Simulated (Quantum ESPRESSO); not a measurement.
# Au (Gold): heat capacity C_V against temperature, fitted and tested on a withheld row

The database entry behind the starting cell differs from later determinations by our own check (0.1 to 0.3 % short, probably kX units), so it need not match the best structure at ambient conditions.

System: Au (Gold), 1 Au in the cell, space group Fm-3m. Cell as run: a = 2.937, b = 2.937, c = 2.937 Å, angles 60.0, 60.0, 60.0°, 1 atoms. From the study “Au (Gold): electron-phonon coupling”.

Method: DFT PBE, scalar-relativistic, plane waves, GBRV ultrasoft pseudopotentials (Quantum ESPRESSO 7.5). Settings shared by all rows: cutoff 40 Ry, 16×16×16 k-mesh, Marzari-Vanderbilt occupations, smearing width 0.02 Ry, 4×4×4 q-mesh, acoustic sum rule “crystal”, DOS mesh 19×19×19. These are harmonic frequencies at zero temperature: anharmonic shifts and linewidths and thermal expansion are left out. Spin-orbit coupling is left out, which can matter for the heavy elements here.

Harmonic thermodynamic functions per atom, summed over the density of states scaled to three modes an atom; melting is ignored.

Computed values, one withheld:

```csv
temperature (K),heat capacity C_V (J/mol-atom/K)
0,0.00
50,16.20
100,22.08
200,24.17
300,24.59
400,24.74
500,24.82
600,24.86
700,24.88
800,24.89
900,24.90
1000,?
```

**Question.** What heat capacity C_V should the row at temperature = 1000 K hold? Fit a suitable law to the other rows.

**Law.** At high temperature the harmonic heat capacity approaches 3R as C_V = 3R (1 − Θ²/20T² + b/T⁴), a parabola in 1/T², with Θ the second-moment Debye temperature. Only rows above 0.85 × 3R are used. In symbols, C_V = c0 + c1 w + c2 w², w = 10⁴/T², with heat capacity C_V in J/mol-atom/K.

**Fit.** Least squares on 9 rows gives c0 = 24.9422, c1 = -3.1741 and c2 = 0.31195.

```csv
temperature (K),w,computed,fit,computed − fit
100,1,22.08,22.080,0.000
200,0.25,24.17,24.168,0.002
300,0.11111,24.59,24.593,-0.003
400,0.0625,24.74,24.745,-0.005
500,0.04,24.82,24.816,0.004
600,0.027778,24.86,24.854,0.006
700,0.020408,24.88,24.878,0.002
800,0.015625,24.89,24.893,-0.003
900,0.012346,24.90,24.903,-0.003
```

The intercept, 24.94, stands against 3R = 24.94 J/(mol K). From the linear term, Θ = √(−20 × 10⁴ c1 / c0) = 160 K.

**Prediction.** At temperature = 1000 K, w = 0.01, so the law predicts 24.910 J/mol-atom/K. The computed value is 24.91 J/mol-atom/K, within one unit of its last digit of the prediction. The row lies beyond the fitted rows, so this is an extrapolation. The miss is of the size of the rounding of the printed values.

Measured cost of this study's runs, whether or not they are used above (PBE, Au, 1 atom, k-mesh 16×16×16, cutoff 40 Ry, q-mesh 4×4×4), on shared hosts:

| program | run | hardware | wall time |
| --- | --- | --- | --- |
| Quantum ESPRESSO's ph.x | phonons by linear response | 4 MPI ranks of Arm Neoverse V2 | 26 min |
| Quantum ESPRESSO's matdyn.x | phonon density of states, Eliashberg function | 1 thread of Arm Neoverse V2 | 16 s |

Each time is that of one step. Some steps read the files of earlier runs, which need not all be listed here.

[Host names and launcher messages were left out of these logs when they were recorded.]

[Logs are printed without paths, hosts, clocks, repeated set-up lines and the standing remarks that a program may print on its own settings, such as how far it seeks lower states.]

[Hosts, paths, dates, database ids (printed as entryN), source tags and the programs' standing remarks are cut or masked in the printed files.]
